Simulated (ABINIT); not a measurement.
# TePb (Fm-3m): G0W0 in ABINIT against the plane-wave cutoff

Wanted: the cheapest plane-wave cutoff that holds the gap of TePb (Fm-3m).

Program: ABINIT 10.8.3. Level of theory: PBE and many-body steps on it, plane waves. Results are calculated unless marked as measured.

**1. Starting point**

Symmetry: Fm-3m, No. 225, cubic system. The conventional cell has a = 6.462 Å, b = 6.462 Å, c = 6.462 Å, α = 90.00°, β = 90.00°, γ = 90.00°. Nearest to Te lie 6 Pb at 3.23 Å. Pb has 6 Te at 3.23 Å nearest. Farther neighbours and most contacts between anions are not listed.

The cell and positions come from the Crystallography Open Database and are kept as given unless a step says otherwise. Spin-orbit coupling is left out unless a step names it.

**2. Empty states on the mesh, 4×4×4 mesh, 456 bands**

This step: ABINIT 10.8.3; DFT, PBE, plane waves, norm-conserving pseudopotentials.

The sums over transitions need many empty states on a uniform mesh; this step solves for them.

The input, run.abi:

```
acell 3*1.0 Angstrom
rprim 
  -0.000000000000 3.231000000000 3.231000000000
  3.231000000000 0.000000000000 3.231000000000
  3.231000000000 3.231000000000 0.000000000000
ntypat 2
znucl 52 82
natom 2
typat 1 2
xred 
  0.500000000000 0.500000000000 0.500000000000
  0.000000000000 0.000000000000 0.000000000000
pp_dirpath "pseudos"
pseudos "Te.upf, Pb.upf"
ecut 34
ngkpt 4 4 4
nshiftk 1
shiftk 0 0 0
kptopt 1
chksymbreak 0
irdden 1
istwfk *1
nband 456
prtvol 0
optdriver 6
gwr_task "HDIAGO"
paral_kgb 0
occopt 1
indata_prefix "in"
outdata_prefix "out"
tmpdata_prefix "tmp"
```

Run with:

```bash
> OMP_NUM_THREADS=1 mpirun -n 8 abinit run.abi > log
```

Numbers of over 12 decimals in the logs are rounded to 6 here.

Log:

```text
.Version 10.8.3 of ABINIT. v10.8.2 released Aug 2026.

 Symmetries : space group Fm -3 m (#225); Bravais cF (face-center cubic)
[... echo of the input left out ...]
== DATASET  1 ==================================================================
-   mpi_nproc: 8, omp_nthreads: 1 (-1 if OMP is not activated)

--- !DatasetInfo
iteration_state: {dtset: 1, }
dimensions: {natom: 2, nkpt: 8, mband: 456, nsppol: 1, nspinor: 1, nspden: 1, mpw: 4338, }
cutoff_energies: {ecut:  34.0, pawecutdg:  -1.0, }
[...]
Direct band gap semiconductor
 Fundamental gap:     0.736 (eV)
   VBM:     4.179 (eV) at k: [ 5.0000E-01,  0.0000E+00,  0.0000E+00]
   CBM:     4.915 (eV) at k: [ 5.0000E-01,  0.0000E+00,  0.0000E+00]
 Direct gap:         0.736 (eV) at k: [ 5.0000E-01,  0.0000E+00,  0.0000E+00]

== END DATASET(S) ==============================================================
================================================================================

 -outvars: echo values of variables after computation  --------
           etotal      0.0000000000E+00
            nband         456
             nkpt           8
          spgroup         225
 [... the other variables as echoed above ...]

 Calculation completed.
```

Elapsed: 64 s, on 8 MPI ranks of Intel Xeon Platinum 8488C (Sapphire Rapids), shared host; peak memory 8.6 GiB.

Numbers from this step:

* gap: 0.7358 eV
* k of the valence top: 0.5, 0, 0
* k of the conduction bottom: 0.5, 0, 0
* least direct gap: 0.7358 eV
* k points computed: 8
* lowest point of the top converged band, above the valence top: 186.3268 eV

On this mesh the gap is 0.736 eV.

The density comes from a self-consistent run that is not shown.

**3. Empty states on the mesh, 4×4×4 mesh, 132 bands**

run.abi, as its differences from that of step 2:

```diff
@@ -14,3 +14,3 @@
 pseudos "Te.upf, Pb.upf"
-ecut 34
+ecut 20
 ngkpt 4 4 4
@@ -22,3 +22,3 @@
 istwfk *1
-nband 456
+nband 132
 prtvol 0
```

Log:

```text
[banner, memory and clock lines left out]
.Version 10.8.3 of ABINIT. v10.8.2 released Aug 2026.

 Symmetries : space group Fm -3 m (#225); Bravais cF (face-center cubic)
[... echo of the input left out ...]
== DATASET  1 ==================================================================
-   mpi_nproc: 8, omp_nthreads: 1 (-1 if OMP is not activated)

--- !DatasetInfo
iteration_state: {dtset: 1, }
dimensions: {natom: 2, nkpt: 8, mband: 132, nsppol: 1, nspinor: 1, nspden: 1, mpw: 1964, }
cutoff_energies: {ecut:  20.0, pawecutdg:  -1.0, }
[...]
Integrated=    3.0000E+01

 === KS gaps after direct diagonalization ===
 Direct band gap semiconductor
 Fundamental gap:     0.742 (eV)
   VBM:     4.187 (eV) at k: [ 5.0000E-01,  0.0000E+00,  0.0000E+00]
   CBM:     4.929 (eV) at k: [ 5.0000E-01,  0.0000E+00,  0.0000E+00]
 Direct gap:         0.742 (eV) at k: [ 5.0000E-01,  0.0000E+00,  0.0000E+00]

== END DATASET(S) ==============================================================

 -outvars: echo values of variables after computation  --------
           etotal      0.0000000000E+00
            nband         132
             nkpt           8
          spgroup         225
 [... the other variables as echoed above ...]

 Calculation completed.
```

The job ended after 6.6 s (8 MPI ranks; peak memory 2 GiB; 51 s of CPU time).

Numbers from this step:

| Quantity | Value |
| --- | --- |
| gap | 0.7418 eV |
| k of the valence top | 0.5, 0, 0 |
| k of the conduction bottom | 0.5, 0, 0 |
| least direct gap | 0.7418 eV |
| k points computed | 8 |
| lowest point of the top converged band, above the valence top | 71.5247 eV |

On this mesh the gap is 0.742 eV.

**4. Empty states on the mesh, 4×4×4 mesh, 132 bands**

run.abi, as its differences from that of step 3:

```diff
@@ -14,3 +14,3 @@
 pseudos "Te.upf, Pb.upf"
-ecut 20
+ecut 27
 ngkpt 4 4 4
```

Log:

```text
[banner, memory and clock lines left out]
.Version 10.8.3 of ABINIT. v10.8.2 released Aug 2026.

 Symmetries : space group Fm -3 m (#225); Bravais cF (face-center cubic)
[... echo of the input left out ...]
== DATASET  1 ==================================================================
-   mpi_nproc: 8, omp_nthreads: 1 (-1 if OMP is not activated)

--- !DatasetInfo
iteration_state: {dtset: 1, }
dimensions: {natom: 2, nkpt: 8, mband: 132, nsppol: 1, nspinor: 1, nspden: 1, mpw: 3071, }
cutoff_energies: {ecut:  27.0, pawecutdg:  -1.0, }
[...]
Integrated=    3.0000E+01

 === KS gaps after direct diagonalization ===
 Direct band gap semiconductor
 Fundamental gap:     0.737 (eV)
   VBM:     4.179 (eV) at k: [ 5.0000E-01,  0.0000E+00,  0.0000E+00]
   CBM:     4.916 (eV) at k: [ 5.0000E-01,  0.0000E+00,  0.0000E+00]
 Direct gap:         0.737 (eV) at k: [ 5.0000E-01,  0.0000E+00,  0.0000E+00]

== END DATASET(S) ==============================================================

 -outvars: echo values of variables after computation  --------
           etotal      0.0000000000E+00
            nband         132
             nkpt           8
          spgroup         225
 [... the other variables as echoed above ...]

 Calculation completed.
```

Wall time 19 s (8 MPI ranks); peak memory 4.5 GiB.

This step gave:

```yaml
gap: 0.7367 eV
k_of_the_valence_top: 0.5, 0, 0
k_of_the_conduction_bottom: 0.5, 0, 0
least_direct_gap: 0.7367 eV
k_points_computed: 8
lowest_point_of_the_top_converged_band_above_the_valence_top: 71.5622 eV
```

On this mesh the gap is 0.737 eV.

**5. Empty states on the mesh, 4×4×4 mesh, 136 bands**

run.abi, as its differences from that of step 4:

```diff
@@ -14,3 +14,3 @@
 pseudos "Te.upf, Pb.upf"
-ecut 27
+ecut 42
 ngkpt 4 4 4
@@ -20,10 +20,10 @@
 chksymbreak 0
+iscf -2
 irdden 1
 istwfk *1
-nband 132
+nband 136
+nbdbuf 12
+tolwfr 1e-09
+nstep 60
 prtvol 0
-optdriver 6
-gwr_task "HDIAGO"
-paral_kgb 0
-occopt 1
 indata_prefix "in"
```

Log:

```text
.Version 10.8.3 of ABINIT. v10.8.2 released Aug 2026.

 Symmetries : space group Fm -3 m (#225); Bravais cF (face-center cubic)
[... echo of the input left out ...]
== DATASET  1 ==================================================================
-   mpi_nproc: 8, omp_nthreads: 1 (-1 if OMP is not activated)

--- !DatasetInfo
iteration_state: {dtset: 1, }
dimensions: {natom: 2, nkpt: 8, mband: 136, nsppol: 1, nspinor: 1, nspden: 1, mpw: 5961, }
cutoff_energies: {ecut:  42.0, pawecutdg:  -1.0, }
[...]
2.65979    2.66529    2.66529    2.81996    2.94053    2.94054    2.94054    2.94927
   2.94927    2.94928    2.96654    2.96673    2.98239    2.98400    2.98851    2.99410
 prteigrs : prtvol=0 or 1, do not print more k-points.

== END DATASET(S) ==============================================================
================================================================================

 -outvars: echo values of variables after computation  --------
            nband         136
             nkpt           8
          spgroup         225
 [... the other variables as echoed above ...]

 Calculation completed.
```

It took 34 s on 8 MPI ranks; peak memory 0.81 GiB.

Numbers from this step:

* gap: 0.7355 eV
* k of the valence top: 0.5, 0, 0
* k of the conduction bottom: 0.5, 0, 0
* least direct gap: 0.7355 eV
* k points computed: 8
* lowest point of the top converged band, above the valence top: 71.5581 eV

On this mesh the gap is 0.736 eV.

**6. Screening, 4×4×4 mesh, 124 bands, screening to 163.3 eV**

The RPA dielectric matrix is built and inverted for each q.

This step: RPA screening on PBE, plane waves, norm-conserving pseudopotentials.

run.abi, as its differences from that of step 5:

```diff
@@ -14,3 +14,3 @@
 pseudos "Te.upf, Pb.upf"
-ecut 42
+ecut 20
 ngkpt 4 4 4
@@ -20,10 +20,11 @@
 chksymbreak 0
-iscf -2
-irdden 1
 istwfk *1
-nband 136
-nbdbuf 12
-tolwfr 1e-09
-nstep 60
-prtvol 0
+occopt 1
+irdwfk 1
+optdriver 3
+nband 124
+ecuteps 6
+inclvkb 2
+awtr 1
+symchi 1
 indata_prefix "in"
```

Log:

```text
.Version 10.8.3 of ABINIT. v10.8.2 released Aug 2026.

 Symmetries : space group Fm -3 m (#225); Bravais cF (face-center cubic)
[... echo of the input left out ...]
== DATASET  1 ==================================================================
-   mpi_nproc: 8, omp_nthreads: 1 (-1 if OMP is not activated)

--- !DatasetInfo
iteration_state: {dtset: 1, }
dimensions: {natom: 2, nkpt: 8, mband: 124, nsppol: 1, nspinor: 1, nspden: 1, mpw: 1964, }
cutoff_energies: {ecut:  20.0, pawecutdg:  -1.0, }
electrons: {nelect:   3.00000000E+01, charge:   0.00000000E+00, occopt:   1.00000000E+00, tsmear:   1.00000000E-02, }

 SCREENING: Calculation of the susceptibility and dielectric matrices

 Based on a program developped by R.W. Godby, V. Olevano, G. Onida, and L. Reining.
 Incorporated in ABINIT by V. Olevano, G.-M. Rignanese, and M. Torrent.
.Using double precision arithmetic ; gwpc =  8

[... cell and pseudopotentials left out ...]
--------------------------------------------------------------------------------

 ==== K-mesh for the wavefunctions ====
 Number of points in the irreducible wedge :     8
[... list of points left out ...]
 Together with 48 symmetry operations and time-reversal symmetry
 yields    64 points in the full Brillouin Zone.

 ==== Q-mesh for the screening function ====
 Number of points in the irreducible wedge :     8
[... list of points left out ...]
 Together with 48 symmetry operations and time-reversal symmetry
 yields    64 points in the full Brillouin Zone.

 setmesh: FFT mesh size selected  =    27x   27x   27
          total number of points  =        19683

 vcoul_init : cutoff-mode = AUXILIARY_FUNCTION
 q-points for optical limit:   1
     1)      0.000010    0.000020    0.000030

- screening: taking advantage of time-reversal symmetry
- Maximum band index for partially occupied states nbvw = 15
- Remaining bands to be divided among processors   nbcw = 109
- Number of bands treated by each node ~13

 Number of electrons calculated from density =   30.0000; Expected =   30.0000
 average of density, n =  0.065900
 r_s =    1.5358
 omega_plasma =   24.7627 [eV]

 calculating chi0 at frequencies [eV] :
  1    0.000000E+00    0.000000E+00
  2    0.000000E+00    2.476267E+01

--------------------------------------------------------------------------------
  q-point number  1        q = ( 0.000000, 0.000000, 0.000000) [r.l.u.]
--------------------------------------------------------------------------------
[... chi0 elements left out ...]
 For q-point:  0.000010 0.000020 0.000030
  dielectric constant =  36.4012
  dielectric constant without local fields =  39.3275

  Average fulfillment of the sum rule on Im[epsilon] for q-point    1 :     87.68  [%]
[... wings left out ...]
  q-point number  2        q = ( 0.250000, 0.000000, 0.000000) [r.l.u.]
--------------------------------------------------------------------------------
[... chi0 elements left out ...]
  Average fulfillment of the sum rule on Im[epsilon] for q-point    2 :    115.32  [%]

 [... 6 further q-points ...]
```

The job ended after 21 s (8 MPI ranks; peak memory 1.3 GiB; 2.8 min of CPU time).

Numbers from this step:

| Quantity | Value |
| --- | --- |
| ε∞ with local fields, on this mesh, along the program's q direction | 36.40 |
| the same without local fields | 39.33 |
| plasma frequency | 24.76 eV |
| plane waves in the screening matrix | 331 |

Local fields lower ε∞ by 7 %.

**7. 20 Ha**

This step: G0W0 on PBE, plane waves, norm-conserving pseudopotentials.

run.abi, as its differences from that of step 6:

```diff
@@ -23,8 +23,17 @@
 irdwfk 1
-optdriver 3
+optdriver 4
 nband 124
+gwcalctyp 0
+ecutsigx 20
+symsigma 1
+nkptgw 2
+kptgw 
+  0.5000000000 0.0000000000 0.0000000000
+  0.0000000000 0.0000000000 0.0000000000
+bdgw 
+  13 18
+  13 18
 ecuteps 6
-inclvkb 2
-awtr 1
-symchi 1
+irdscr 1
+ppmodel 1
 indata_prefix "in"
```

Log:

```text
.Version 10.8.3 of ABINIT. v10.8.2 released Aug 2026.

 Symmetries : space group Fm -3 m (#225); Bravais cF (face-center cubic)
[... echo of the input left out ...]
== DATASET  1 ==================================================================
-   mpi_nproc: 8, omp_nthreads: 1 (-1 if OMP is not activated)

--- !DatasetInfo
iteration_state: {dtset: 1, }
dimensions: {natom: 2, nkpt: 8, mband: 124, nsppol: 1, nspinor: 1, nspden: 1, mpw: 1964, }
cutoff_energies: {ecut:  20.0, pawecutdg:  -1.0, }
electrons: {nelect:   3.00000000E+01, charge:   0.00000000E+00, occopt:   1.00000000E+00, tsmear:   1.00000000E-02, }

 SIGMA: Calculation of the GW corrections

 Based on a program developped by R.W. Godby, V. Olevano, G. Onida, and L. Reining.
 Incorporated in ABINIT by V. Olevano, G.-M. Rignanese, and M. Torrent.
.Using double precision arithmetic ; gwpc =  8

[... cell and pseudopotentials left out ...]
--------------------------------------------------------------------------------

 ==== K-mesh for the wavefunctions ====
 Number of points in the irreducible wedge :     8
[... list of points left out ...]
 Together with 48 symmetry operations and time-reversal symmetry
 yields    64 points in the full Brillouin Zone.

 ==== Q-mesh for screening function ====
 Number of points in the irreducible wedge :     8
[... list of points left out ...]
 Together with 48 symmetry operations and time-reversal symmetry
 yields    64 points in the full Brillouin Zone.

 vcoul_init : cutoff-mode = AUXILIARY_FUNCTION
 q-points for optical limit:   1
     1)      0.000010    0.000020    0.000030
 setmesh: FFT mesh size selected  =    36x   36x   36
          total number of points  =        46656

 Number of electrons calculated from density =   30.0000; Expected =   30.0000
 average of density, n =  0.065900
 r_s =    1.5358
 omega_plasma =   24.7627 [eV]

 === KS Band Gaps ===
  >>>> For spin  1
   Minimum direct gap =   0.7418 [eV], located at k-point      :   0.5000  0.0000  0.0000
   Fundamental gap    =   0.7418 [eV], Top of valence bands at :   0.5000  0.0000  0.0000
                                       Bottom of conduction at :   0.5000  0.0000  0.0000
 SIGMA fundamental parameters:
 PLASMON POLE MODEL  1
 number of plane-waves for SigmaX                 1917
 number of plane-waves for SigmaC and W            331
 number of plane-waves for wavefunctions          1917
 number of bands                                   124
 number of independent spin polarizations            1
 number of spinorial components                      1
 number of k-points in IBZ                           8
 number of q-points in IBZ                           8
 number of symmetry operations                      48
 number of k-points in BZ                           64
 number of q-points in BZ                           64
 number of frequencies for dSigma/dE                 9
 frequency step for dSigma/dE [eV]                0.25
 number of omega for Sigma on real axis              0
 max omega for Sigma on real axis  [eV]           0.00
 zcut for avoiding poles [eV]                     0.10

 EPSILON^-1 parameters (SCR file):
 dimension of the eps^-1 matrix on file            331
 dimension of the eps^-1 matrix used               331
 number of plane-waves for wavefunctions          1917
 number of bands                                   124
 number of q-points in IBZ                           8
 number of frequencies                               2
 number of real frequencies                          1
 number of imag frequencies                          1

 matrix elements of self-energy operator (all in [eV])

 Perturbative Calculation

--- !SelfEnergy_ee
iteration_state: {dtset: 1, }
kpoint     : [   0.500,    0.000,    0.000, ]
spin       : 1
KS_gap     :    0.742
QP_gap     :    1.098
Delta_QP_KS:    0.356
data: !SigmaeeData |
     Band     E0 <VxcDFT>   SigX SigC(E0)      Z dSigC/dE  Sig(E)    E-E0       E
       13   3.297 -11.860 -14.481   1.642   0.785  -0.275 -12.627  -0.767   2.530
       14   3.297 -11.860 -14.481   1.642   0.785  -0.275 -12.627  -0.767   2.530
       15   4.187 -12.210 -13.884   0.795   0.793  -0.262 -12.907  -0.698   3.490
       16   4.929  -9.780  -7.166  -3.041   0.802  -0.247 -10.122  -0.342   4.587
       17   5.514 -10.028  -7.511  -2.931   0.800  -0.251 -10.359  -0.330   5.184
       18   5.514 -10.028  -7.511  -2.931   0.800  -0.251 -10.359  -0.330   5.184

--- !SelfEnergy_ee
iteration_state: {dtset: 1, }
kpoint     : [   0.000,    0.000,    0.000, ]
spin       : 1
KS_gap     :    5.448
QP_gap     :    5.929
Delta_QP_KS:    0.480
data: !SigmaeeData |
     Band     E0 <VxcDFT>   SigX SigC(E0)      Z dSigC/dE  Sig(E)    E-E0       E
[...]
16   8.298 -10.815  -7.368  -3.953   0.782  -0.278 -11.211  -0.396   7.902
       17   8.298 -10.815  -7.368  -3.953   0.782  -0.278 -11.211  -0.396   7.902
       18   8.298 -10.815  -7.368  -3.953   0.782  -0.278 -11.211  -0.396   7.902

== END DATASET(S) ==============================================================
================================================================================

 -outvars: echo values of variables after computation  --------
           etotal      0.0000000000E+00
            nband         124
             nkpt           8
          spgroup         225
 [... the other variables as echoed above ...]

 Calculation completed.
```

The job ended after 12 s (8 MPI ranks; peak memory 1.5 GiB; 91 s of CPU time).

Numbers from this step:

```yaml
g0w0_gap_on_the_points_computed: 1.097 eV
starting_gap_on_the_mesh: 0.7418 eV
k_of_the_valence_top: 0.5, 0, 0
k_of_the_conduction_bottom: 0.5, 0, 0
z_at_the_valence_top: 0.793
z_at_the_conduction_bottom: 0.802
least_direct_g0w0_gap_on_the_computed_points: 1.097 eV
```

(Part 1 of 2 ends here.)

[Paths, hosts, dates, memory and timing lines, banners, echoed tables and standing remarks are left out of the program output.]

[Logs are printed without paths, hosts, clocks, repeated set-up lines and the standing remarks that a program may print on its own settings, such as how far it seeks lower states.]

[Runs of the session that timed out or met a known fault of the program may be left out.]

[Hosts, paths, dates, database ids (printed as entryN), source tags and the programs' standing remarks are cut or masked in the printed files.]

[G0W0 gaps are taken among the corrected bands and points alone; a level outside them can change the order at an edge.]

[Where the unnamed code stands beside ABINIT at settings called matched, ABINIT's density can come from a denser mesh and the files from another edition; pairs whose starting gaps differed by over 0.03 eV were left out, so agreement reads better than it is.]
